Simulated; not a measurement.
# Bands by layer and vacuum level of the (110) face of zinc-blende SiC (16-atom slab), part 2 of 4

Wanted: the bands by layer, the work function or ionisation potential, and valence spectra of the (110) face of zinc-blende SiC (16-atom slab).

DFT, PBE, plane-wave PAW, scalar-relativistic; PAW set soft_1.

So far, gap on the k-mesh (eV): step 2 (the crystal that the slab is cut from) 1.36.

### Step 4. Bands by layer

This is the main run. States are solved along the surface zone's path and weighed by where they lie along the normal, since photoemission sees the top layers.

The input, input.yaml:

```yaml
crystal:
  lattice:
    - [4.358, 0.0, 0.0]
    - [0.0, 3.0815713524, 0.0]
    - [0.0, 0.0, 23.7854997334]
  atoms:
    - { symbol: C, position: [0.7537770226, 0.5, 0.7279481057] }
    - { symbol: Si, position: [0.9505106106, 0.0, 0.7175617556] }
    - { symbol: C, position: [0.2552026424, 0.0, 0.6633283771] }
    - { symbol: Si, position: [0.5005530604, 0.5, 0.6650019266] }
    - { symbol: C, position: [0.746837554, 0.5, 0.597696611] }
    - { symbol: Si, position: [0.9977285588, 0.0, 0.5971058951] }
    - { symbol: C, position: [0.25, 0.0, 0.53238918] }
    - { symbol: Si, position: [0.5, 0.5, 0.53238918] }
    - { symbol: Si, position: [1.0, 0.0, 0.46761082] }
    - { symbol: C, position: [0.75, 0.5, 0.46761082] }
    - { symbol: C, position: [0.246837554, 0.0, 0.402303389] }
    - { symbol: Si, position: [0.4977285588, 0.5, 0.4028941049] }
    - { symbol: C, position: [0.7552026424, 0.5, 0.3366716229] }
    - { symbol: Si, position: [1.0005530604, 0.0, 0.3349980734] }
    - { symbol: C, position: [0.2537770226, 0.0, 0.2720518943] }
    - { symbol: Si, position: [0.4505106106, 0.5, 0.2824382444] }
kpoints:
  mp_grid: { grid: [10, 12, 1] }
scf:
  occupations: { method: fermi_dirac, width: 0.05 }
  n_extra_bands: 13
hamiltonian:
  xc: pbe
  pseudopotentials: { kind: paw, paw: { folder: soft_1 } }
output:
  forces: true
  write_potential: true
  volumetric_format: []
  dos:
    projected: true
    de: 0.05
    e_range: [-30, 12]
    method: { smearing: { sigma: 0.15, scheme: gaussian } }
  eigenstates:
    kpoints:
      - [0.5, 0.0, 0.0]
      - [0.4375, 0.0, 0.0]
      - [0.375, 0.0, 0.0]
      - [0.3125, 0.0, 0.0]
      - [0.25, 0.0, 0.0]
      - [0.1875, 0.0, 0.0]
      # [... 28 more points ...]
      - [0.5, 0.1, 0.0]
      - [0.5, 0.05, 0.0]
    e_range: [-8.0, 4.0]
    unfold:
      supercell_matrix: [[1, 0, 0], [0, 1, 0], [0, 0, 1]]
      layers:
        axis: 3
        edges: [0.112522, 0.369782, 0.4034, 0.5966, 0.631348, 0.896117]
```

Started as:

```bash
dft run input.yaml --threads 4 --pin off --max-ram 14336MiB --backend cpu --events-out ev --progress --plain --runs-dir out
```

Numbers of over 12 decimals in the logs are rounded to 6 here.

Log:

```text
[...]
Crystal: 16 atoms, lattice volume = 319.427 Å³
Basis set: ecut = 420 eV, 6211 PW (Γ), exchange–correlation on 60×48×320 points (8 copies of the dense FFT grid, shifted against one another)
Bands: 45, of which v1, the nominal top of the filled ones, is band 32 counted from 1 (31 counted from 0)
Symmetry: 4 space group operations
[...]
k-points: 42 of 120 (time reversal used)
[...]
SCF iter   1: F=—  HF=-7108.868150 eV  |F-HF|=—  |Δ(HF+E_count)|=         —  Δρ=1.12e-1  dr2=5.36e1  ethr=3.10e-3  ⟨swp⟩=10.9  Hψ=12926  notcnv=0  defer=49
[...]
SCF iter  10: F=-7092.360051 eV  HF=-7092.360051 eV  |F-HF|=6.19e-8  |Δ(HF+E_count)|=   7.56e-7  Δρ=3.11e-6  dr2=3.39e-8  ethr=1.56e-10  ⟨swp⟩=31.5  Hψ=23663  notcnv=0
SCF 1 converged in 10 iterations: F = -7092.360051 eV  dr2 = 3.39e-8
[...]
SCF converged after 10 iterations
Free energy (F): -7092.360051 eV
[...]
Internal energy: -7092.359066 eV  (E = F + TS)
E sigma→0 (E₀):  -7092.359559 eV
Entropy (-TS):   -0.000985 eV (-0.062 meV/atom)
Fermi energy:    2.705242 eV
[...]
--- Forces (eV/Å), atoms counted from 1 ---
  atom   1  C      0.02456080    -0.00000000     0.01357725
  atom   2  Si     0.00571936     0.00000000    -0.00617302
  atom   3  C     -0.00228597     0.00000000     0.01292645
  atom   4  Si    -0.01675440     0.00000000    -0.00789073
  atom   5  C     -0.00844191    -0.00000000    -0.00179174
  atom   6  Si     0.00365482     0.00000000    -0.00381058
  atom   7  C     -0.01077740    -0.00000000     0.11506476
  atom   8  Si     0.00431397     0.00000000     0.17762292
  atom   9  Si     0.00431397     0.00000000    -0.17762292
  atom  10  C     -0.01077740    -0.00000000    -0.11506476
  atom  11  C     -0.00844191    -0.00000000     0.00179174
  atom  12  Si     0.00365482     0.00000000     0.00381058
  atom  13  C     -0.00228597     0.00000000    -0.01292645
  atom  14  Si    -0.01675440     0.00000000     0.00789073
  atom  15  C      0.02456080    -0.00000000    -0.01357725
  atom  16  Si     0.00571936     0.00000000     0.00617302
  max |Σ_I F_I| component: 2.15e-5 eV/Å
--- Band table (eV; the first three rows and the last of 42) ---
  k-point 0: bands = [... 28 lower, 1.7893, 1.9524, 2.0278, 2.2130, 3.8312, 4.5560, 5.3900, 5.5077, ... 9 higher]
  k-point 1: bands = [... 28 lower, 1.4339, 1.5281, 2.0121, 2.1230, 4.2726, 5.0051, 5.4931, 5.5859, ... 9 higher]
  k-point 2: bands = [... 28 lower, 0.8602, 1.0480, 1.9139, 1.9182, 4.8975, 5.2045, 5.7308, 6.1335, ... 9 higher]
  k-point 41: bands = [... 28 lower, 0.7296, 0.7296, 2.4630, 2.4630, 4.1853, 4.1853, 6.9681, 6.9681, ... 9 higher]
```

Wall time 67 s (4 threads of Intel Xeon at 2.50GHz (Skylake/Cascade Lake), shared host); peak memory 1.1 GiB; 4.3 min of CPU time.

This step gave:

| Property | Result |
| --- | --- |
| free energy | -7092.3601 eV |
| energy at zero smearing | -7092.3596 eV |
| smearing term TS | 9.85e-4 eV |
| Fermi energy | 2.705 eV |
| gap on the k-mesh | 0.3932 eV |
| share of occupied states in no projected shell | 0.0106 of the occupied states in the window |
| upper vacuum level less the lowest empty level (Kohn–Sham affinity) | 5.15 eV |

A(k,E), total over k along the path and E. Zero: valence-band maximum.

Ten even steps from '_' (0.1 eV⁻¹) to '@' (13.6 eV⁻¹), each cell a mean:
```
__________......__..__________..__..::________..::::::::__________________
______________________________....__________--..__________________________
________________________________....____::::______________________________
__________________________________..--::__________________________________
__________..........________________::::--::--::--::::::--::::::::::..____
----::::::::--====--::::::::..::::::________________________________::::--
________::==--::..::::______..____________________________________________
..::==##++==--==----==::....____________________________________..::::....
@@%%**--::::::......::==..__......______________::--::::==--==++**##**%%@@
@@**==--::..............::::______..::::::----::------::::--::--::__==**@@
::++------==--::....::::--::==----::....::::::==--------::::++--::--++++::
____======::::----==::::--==::==::::::::::..--..______..__::______----____
__..__::..--::--==----::::--::::++--==--::==------------==::____::--..____
::____..==..--::..::--::--::==::--**====++--::::--::----....--::==::__::::
__....__..::......__::..::::::--::::----++--::________________--::__--____
__________::____......--..------....--::..--====------::--__::::__--______
::..__....__--::......--++..::::--::____________--::--..__==--__....::::::
__..::______..::..::....----..::--____________________..::..____--::______
______..__..____..________..--....::__________________________::..________
________::______..........____..__..++--____________________--==..________
--::::--........__________....__..--::==**________________----....::::----
__________..............::::------::....==**--..::::::::++====____________
```
Columns: k along the path (Å⁻¹) from 0 to 3.48 (not evenly spaced); rows upwards: E (eV) from -7.46 to 1.75.

A(k,E), top over k along the path and E. Zero: valence-band maximum.

Ten even steps from '0' (0.02 eV⁻¹) to '9' (3.61 eV⁻¹), each cell a mean:
```
0000011001000002001000024444100000000
0000000000000002200000520000000000000
0000000000000000120044000000000000000
0000000000000000024300000000000000000
0000111121000000013454545444544544200
5443333343344323441100000000000001335
0000122222100121000000000000000000000
0114433333311100000000000000000011100
6653221101220001100000001211323345456
9653211111111100012222322232132210369
3533343211223233321123233333324322563
0034423344223323233221210001010002400
0101032344322422333213233333320014100
2001423312433141132233333333113333022
0110011111112222112142100000000230200
0000010011131233224312332222301303000
2101102211124123210000001110033021222
0120001111112312200000000000110032000
0001010000000121120000000000000410000
0000200011111001014300000000004320000
3323111000000110123350000000043112333
0000020111112233321245412121533000000
```
Columns: k along the path (Å⁻¹) from 0 to 3.48 (not evenly spaced); rows upwards: E (eV) from -7.46 to 1.75.

A(k,E), middle over k along the path and E. Zero: valence-band maximum.

Ten even steps from '0' (0.01 eV⁻¹) to '9' (5.92 eV⁻¹), each cell a mean:
```
0000011101000000012000000000000000000
0000000000000000000000000000000000000
0000000000000000000000000000000000000
0000000000000000001000000000000000000
0000000010000000000000000000000000000
0000103433100000000000000000000000000
0000242111200000000000000000000000000
2258533333331100000000000000000012222
9952122111252011100000002333435568799
8532111111003200012222224332232420358
1422332211223242110012352232114222441
0043211223121325111111300000020003200
0102132232211112535325222222320023000
2001412102111142486562112112112232022
0110121100212224224555200000000420200
0000020011121333112113553332202202000
1100003211134112210000013341032001111
0120001222213201200000000001310022000
0001010011000121120000000000000110000
0000200022111001014300000000001510000
1111111100000100121360000000013101111
0000011111111222210126212222445000000
```
Columns: k along the path (Å⁻¹) from 0 to 3.48 (not evenly spaced); rows upwards: E (eV) from -7.46 to 1.75.

Peaks of A(k,E) at the labelled points: for each region the eleven nearest the zero at most, each over 6 % of that point's highest, and the highest may be left out; weight and spread sum the levels within three half widths or 0.3 eV, so near peaks share levels. Peaks of the spectral function, the first 40 of 116 rows:

| point | weight on | E (eV) | A (1/eV) | weight near the peak | rms spread of levels (eV) |
| --- | --- | --- | --- | --- | --- |
| X | total | -6.94 | 12.35 | 2 | 0 |
| X | total | -5.34 | 12.69 | 2 | 0 |
| X | total | -3.96 | 12.67 | 2 | 0 |
| X | total | -2.44 | 14.94 | 6 | 0.085 |
| X | total | -2.28 | 23.37 | 8 | 0.139 |
| X | total | -2.06 | 16.57 | 8 | 0.145 |
| X | total | -1.94 | 16.29 | 6 | 0.139 |
| X | total | -1.72 | 16.63 | 6 | 0.131 |
| X | total | -1.62 | 15.76 | 4 | 0.049 |
| X | total | -0.44 | 12.81 | 2 | 0 |
| X | top | -6.94 | 3.672 | 0.595 | 0 |
| X | top | -5.34 | 3.687 | 0.581 | 0 |
| X | top | -3.96 | 2.93 | 0.462 | 0 |
| X | top | -2.44 | 4.796 | 1.704 | 0.089 |
| X | top | -2.28 | 6.027 | 2.165 | 0.14 |
| X | top | -2.06 | 3.94 | 2.068 | 0.147 |
| X | top | -1.94 | 4.4 | 1.255 | 0.115 |
| X | top | -1.72 | 1.972 | 0.987 | 0.132 |
| X | top | -1.64 | 1.706 | 0.987 | 0.132 |
| X | top | -0.44 | 5.561 | 0.872 | 0 |
| X | middle | -6.94 | 3.137 | 0.508 | 0 |
| X | middle | -5.34 | 4.34 | 0.684 | 0 |
| X | middle | -3.96 | 5.1 | 0.806 | 0 |
| X | middle | -2.44 | 3.576 | 1.996 | 0.074 |
| X | middle | -2.28 | 9.037 | 2.746 | 0.128 |
| X | middle | -2.06 | 6.183 | 2.958 | 0.141 |
| X | middle | -1.94 | 5.498 | 2.585 | 0.147 |
| X | middle | -1.72 | 9.595 | 2.939 | 0.115 |
| X | middle | -1.64 | 8.702 | 2.939 | 0.115 |
| X | middle | -0.44 | 0.942 | 0.141 | 0 |
| Γ | total | -2.86 | 13.21 | 3 | 0.109 |
| Γ | total | -2.14 | 6.531 | 1 | 0 |
| Γ | total | -1.48 | 14.06 | 3 | 0.041 |
| Γ | total | -1.04 | 6.655 | 1 | 0 |
| Γ | total | -0.68 | 7.427 | 3 | 0.1 |
| Γ | total | -0.5 | 9.32 | 4 | 0.152 |
| Γ | total | -0.44 | 9.207 | 4 | 0.152 |
| Γ | total | -0.26 | 7.107 | 3 | 0.109 |
| Γ | total | 1.36 | 6.36 | 1 | 0 |
| Γ | top | -2.86 | 3.481 | 0.817 | 0.11 |

The DOS has structure finer than the step of the table below, so its rows give means over 1 eV, whole bins alone (the curve runs from -17.5 to 5.67 eV). Peaks (eV: height): total -7.5: 8.64, -3.8: 9.25, -2.9: 9.45, -0.3: 8.08; C 2p -7.5: 4.08, -3.8: 5.46, -2.8: 6.15, -0.3: 6.64; Si 3p -3.8: 2.89, -2.9: 2.79, 2.4: 2.96, 4.9: 2.09; C 2s -11.9: 2.73, -11.4: 2.55, -10.9: 2.61, -6.8: 0.642; Si 3s -11.9: 1.21, -7.5: 2.76.

DOS against E, zero at the valence-band maximum; means over each step; values in states/eV/cell:

| E (eV) | total | C 2p | Si 3p | C 2s | Si 3s |
| --- | --- | --- | --- | --- | --- |
| -17 | 0 | 0 | 0 | 0 | 0 |
| -16 | 0.149 | 0.00335 | 0.0122 | 0.0542 | 0.0768 |
| -15 | 1.28 | 0.0671 | 0.235 | 0.433 | 0.525 |
| -14 | 2.20 | 0.166 | 0.546 | 0.754 | 0.715 |
| -13 | 3.13 | 0.244 | 0.843 | 1.19 | 0.824 |
| -12 | 4.81 | 0.294 | 1.36 | 2.16 | 0.962 |
| -11 | 4.29 | 0.161 | 1.46 | 2.26 | 0.374 |
| -10 | 0.150 | 0.00298 | 0.0564 | 0.0860 | 0.00349 |
| -9 | 0.346 | 0.156 | 0.101 | 0.0123 | 0.0736 |
| -8 | 4.62 | 2.17 | 0.886 | 0.245 | 1.29 |
| -7 | 5.14 | 2.37 | 0.914 | 0.527 | 1.29 |
| -6 | 3.15 | 1.57 | 0.789 | 0.360 | 0.399 |
| -5 | 5.55 | 3.02 | 1.71 | 0.344 | 0.419 |
| -4 | 7.11 | 4.15 | 2.18 | 0.320 | 0.373 |
| -3 | 8.33 | 5.38 | 2.43 | 0.196 | 0.230 |
| -2 | 7.76 | 5.57 | 1.83 | 0.124 | 0.114 |
| -1 | 2.82 | 2.19 | 0.449 | 0.0709 | 0.0323 |
| 0 | 3.24 | 2.60 | 0.295 | 0.201 | 0.0213 |
| 1 | 0.691 | 0.138 | 0.426 | 0.0564 | 0.0281 |
| 2 | 3.14 | 0.588 | 1.83 | 0.270 | 0.224 |
| 3 | 2.85 | 0.472 | 1.32 | 0.389 | 0.236 |
| 4 | 4.03 | 0.840 | 1.50 | 0.446 | 0.326 |
| 5 | 5.26 | 1.00 | 1.62 | 0.448 | 0.685 |

This run's widths, added to any smearing of the DOS itself: Gaussian 0.15 eV, Lorentzian 0.05 eV plus 0.05 an eV of depth. The intensity by binding energy, zero at the valence-band maximum; values in % of the maximum within 13 eV:

| binding energy (eV) | 21.2 eV | 60 eV | 900 eV | 1486.7 eV | 8047.8 eV |
| --- | --- | --- | --- | --- | --- |
| -1 | 1.17 | 1.19 | 0.787 | 0.734 | 0.531 |
| 0 | 38.9 | 40.6 | 10.9 | 9.07 | 4.64 |
| 1 | 26.8 | 21.3 | 6.70 | 5.39 | 2.85 |
| 2 | 91.2 | 76.4 | 27.6 | 21.8 | 10.7 |
| 3 | 90.2 | 81.4 | 39.6 | 33.1 | 19.1 |
| 4 | 68.0 | 64.9 | 43.8 | 39.3 | 26.7 |
| 5 | 48.7 | 48.6 | 41.4 | 38.9 | 29.1 |
| 6 | 27.0 | 30.2 | 35.2 | 35.3 | 29.3 |
| 7 | 38.2 | 44.6 | 67.4 | 71.6 | 67.2 |
| 8 | 31.9 | 35.3 | 57.8 | 62.6 | 61.3 |
| 9 | 5.52 | 7.89 | 13.0 | 13.4 | 11.7 |
| 10 | 2.72 | 9.31 | 17.4 | 16.6 | 11.4 |
| 11 | 7.82 | 42.3 | 82.5 | 77.6 | 50.4 |
| 12 | - | 44.3 | 98.2 | 96.7 | 72.5 |
| 13 | - | 29.9 | 71.2 | 72.0 | 58.0 |
| 14 | - | 19.9 | 51.2 | 52.8 | 45.0 |
| 15 | - | 11.7 | 33.1 | 34.9 | 31.0 |
| 16 | - | 3.66 | 10.4 | 11.0 | 9.72 |
| 17 | - | 1.43 | 3.60 | 3.72 | 3.18 |

Maxima picked by a test of local sharpness, so broad peaks and shoulders can be missing; peaks within 0.45 eV of a curve's cut are left out. Valence peaks, by row:

| photon energy (eV) | binding energy (eV) | height (% of the maximum within 13 eV) | main shell | its share (%) |
| --- | --- | --- | --- | --- |
| 21.2 | 7.508 | 48 | C 2p | 91.55 |
| 21.2 | 5.358 | 47.51 | C 2p | 93.28 |
| 21.2 | 3.758 | 78.25 | C 2p | 95.71 |
| 21.2 | 2.808 | 94.48 | C 2p | 97.08 |
| 21.2 | 2.108 | 92.96 | C 2p | 97.81 |
| 21.2 | 0.3078 | 100 | C 2p | 97.73 |
| 60 | 11.71 | 46.06 | C 2s | 70.54 |
| 60 | 7.508 | 53.34 | C 2p | 58.8 |
| 60 | 5.408 | 48.54 | C 2p | 65.79 |
| 60 | 3.758 | 73.83 | C 2p | 74.82 |
| 60 | 2.858 | 84.5 | C 2p | 80.64 |
| 60 | 0.3078 | 100 | C 2p | 88.2 |
| 900 | 11.86 | 100 | C 2s | 58.73 |
| 900 | 7.508 | 91.03 | Si 3s | 75.63 |
| 900 | 5.458 | 45.1 | Si 3s | 41.48 |
| 900 | 3.808 | 46.84 | Si 3p | 38.81 |
| 900 | 2.958 | 39.82 | Si 3p | 47.58 |
| 900 | 0.3078 | 23.44 | C 2s | 51.32 |
| 1487 | 11.86 | 98.01 | C 2s | 54.67 |
| 1487 | 7.508 | 100 | Si 3s | 82.24 |
| 1487 | 5.458 | 42.95 | Si 3s | 51.85 |
| 1487 | 3.808 | 41.49 | Si 3s | 43.43 |
| 1487 | 3.008 | 33.26 | Si 3p | 38.78 |
| 1487 | 0.3078 | 18.94 | C 2s | 57.35 |
| 8048 | 11.96 | 72.76 | Si 3s | 60.29 |
| 8048 | 7.508 | 100 | Si 3s | 92.9 |
| 8048 | 5.508 | 32.66 | Si 3s | 76.91 |
| 8048 | 3.858 | 27.39 | Si 3s | 74.76 |
| 8048 | 0.3078 | 9.301 | C 2s | 61.55 |

The planar mean, electrostatic potential oscillates, so the rows of the table below give means over windows of 1.64 Å about each position, cut where the curve ends. Its maxima inside the range that stand out by 2 % of the span (Å: eV): 7.1: -6.51, 8.8: -2.89, 10.4: -3.69, 11.9: -3.61, 13.4: -3.69, 15.0: -2.89, 16.6: -6.51. Its minima: 6.5: -8.92, 8.0: -10.1, 9.5: -9.65, 11.1: -9.79, 12.6: -9.79, 14.3: -9.65, 15.8: -10.1, 17.2: -8.92.

From the valence-band maximum. Planar mean, electrostatic potential against z; means over each step:

| z (Å) | planar mean, electrostatic potential (eV) |
| --- | --- |
| 0.82 | 5.54 |
| 2.46 | 5.54 |
| 4.10 | 5.48 |
| 5.74 | -0.0319 |
| 7.38 | -8.28 |
| 9.02 | -6.85 |
| 10.66 | -7.13 |
| 12.30 | -7.12 |
| 13.94 | -6.93 |
| 15.58 | -7.21 |
| 17.22 | -5.89 |
| 18.86 | 4.80 |
| 20.50 | 5.54 |
| 22.14 | 5.54 |

The intensity has structure finer than the step of the table below, so its rows give means over 1 eV, whole bins alone (the curve runs from -17.5 to 1.47 eV). Peaks (eV: height): C K -7.5: 45.3, -2.5: 100.0, -0.3: 73.0; C K, E along x -7.5: 46.0, -2.6: 98.3, -0.3: 94.5; C K, E along y -7.4: 51.6, -2.1: 101; C K, E along z -7.4: 38.7, -2.3: 104, -0.3: 106; Si K-beta -11.5: 51.9, -2.9: 99.9.

Shapes are the site's partial DOS without matrix elements, which overweights lines from ligand s bands. The intensity by emission energy less the core level's binding energy, zero at the valence-band maximum; means over each step; 7 of 9 lines; values in % of the unpolarised maximum:

| emission energy less the core level's binding energy (eV) | C K | C K, E along x | C K, E along y | C K, E along z | Si K-beta | Si K-beta, E along x | Si K-beta, E along y |
| --- | --- | --- | --- | --- | --- | --- | --- |
| -17 | 0.313 | 0.305 | 0.318 | 0.315 | 2.68 | 2.68 | 2.88 |
| -16 | 0.599 | 0.571 | 0.585 | 0.640 | 5.51 | 5.50 | 5.84 |
| -15 | 1.54 | 1.46 | 1.47 | 1.68 | 13.0 | 13.1 | 13.9 |
| -14 | 2.90 | 2.81 | 2.83 | 3.05 | 23.6 | 24.1 | 25.7 |
| -13 | 4.15 | 4.04 | 4.10 | 4.30 | 35.8 | 36.3 | 39.4 |
| -12 | 4.74 | 4.66 | 4.65 | 4.91 | 48.5 | 49.0 | 54.1 |
| -11 | 3.50 | 3.32 | 3.42 | 3.76 | 45.8 | 45.2 | 53.1 |
| -10 | 2.41 | 2.35 | 2.67 | 2.19 | 20.7 | 19.4 | 24.9 |
| -9 | 7.34 | 7.52 | 9.43 | 5.06 | 16.9 | 16.0 | 20.1 |
| -8 | 32.1 | 33.3 | 36.5 | 26.4 | 33.6 | 32.1 | 35.8 |
| -7 | 38.4 | 38.3 | 42.1 | 34.8 | 39.7 | 39.1 | 39.0 |
| -6 | 32.7 | 32.1 | 36.5 | 29.5 | 45.7 | 46.5 | 46.5 |
| -5 | 51.2 | 50.8 | 55.1 | 47.8 | 70.1 | 71.4 | 70.2 |
| -4 | 70.5 | 68.7 | 75.4 | 67.4 | 89.4 | 91.0 | 88.4 |
| -3 | 92.3 | 90.0 | 96.8 | 89.9 | 98.4 | 96.9 | 97.8 |
| -2 | 92.8 | 89.4 | 95.8 | 93.4 | 75.1 | 71.9 | 73.7 |
| -1 | 49.3 | 54.4 | 47.2 | 46.4 | 32.1 | 29.7 | 31.5 |
| 0 | 41.5 | 51.2 | 10.5 | 62.9 | 14.8 | 12.1 | 12.7 |

Sums over each group's atoms; left-over states aren't shared out by site. Site centres, by row:

| group | element | shell | occupied states | centre of occupied part (eV) | centre up to the window's top (eV) |
| --- | --- | --- | --- | --- | --- |
| layer 1 | C | 2s | 1.202 | -9.526 | -7.408 |
| layer 1 | C | 2p | 3.741 | -3.134 | -2.3 |
| layer 1 | Si | 3s | 0.9987 | -9.147 | -6.145 |
| layer 1 | Si | 3p | 1.901 | -5.933 | -2.404 |
| layer 2 | C | 2s | 1.165 | -10.69 | -8.587 |
| layer 2 | C | 2p | 3.767 | -4.275 | -3.52 |
| layer 2 | Si | 3s | 0.9417 | -9.481 | -7.386 |
| layer 2 | Si | 3p | 2.037 | -6.538 | -3.893 |
| layer 3 | C | 2s | 1.159 | -10.52 | -8.148 |
| layer 3 | C | 2p | 3.772 | -4.045 | -3.342 |
| layer 3 | Si | 3s | 0.9669 | -9.4 | -7.012 |
| layer 3 | Si | 3p | 2.05 | -6.549 | -3.641 |
| middle | C | 2s | 2.289 | -10.79 | -8.448 |
| middle | C | 2p | 7.551 | -4.212 | -3.507 |
| middle | Si | 3s | 1.909 | -9.495 | -7.309 |
| middle | Si | 3p | 4.087 | -6.567 | -3.657 |
| other layers | C | 2s | 3.526 | -10.24 | -8.038 |
| other layers | C | 2p | 11.28 | -3.82 | -3.046 |
| other layers | Si | 3s | 2.907 | -9.339 | -6.814 |
| other layers | Si | 3p | 5.988 | -6.349 | -3.261 |

(Continued in part 3 of 4.)

[Logs are printed without paths, hosts, clocks, repeated set-up lines and the standing remarks that a program may print on its own settings, such as how far it seeks lower states.]

[Hosts, paths, dates, database ids (printed as entryN), source tags and the programs' standing remarks are cut or masked in the printed files.]

[Maps of the electrostatic potential energy from the program leave out the sawtooth potential of an applied field or a dipole correction, so their vacuum need not be flat; work functions include it.]
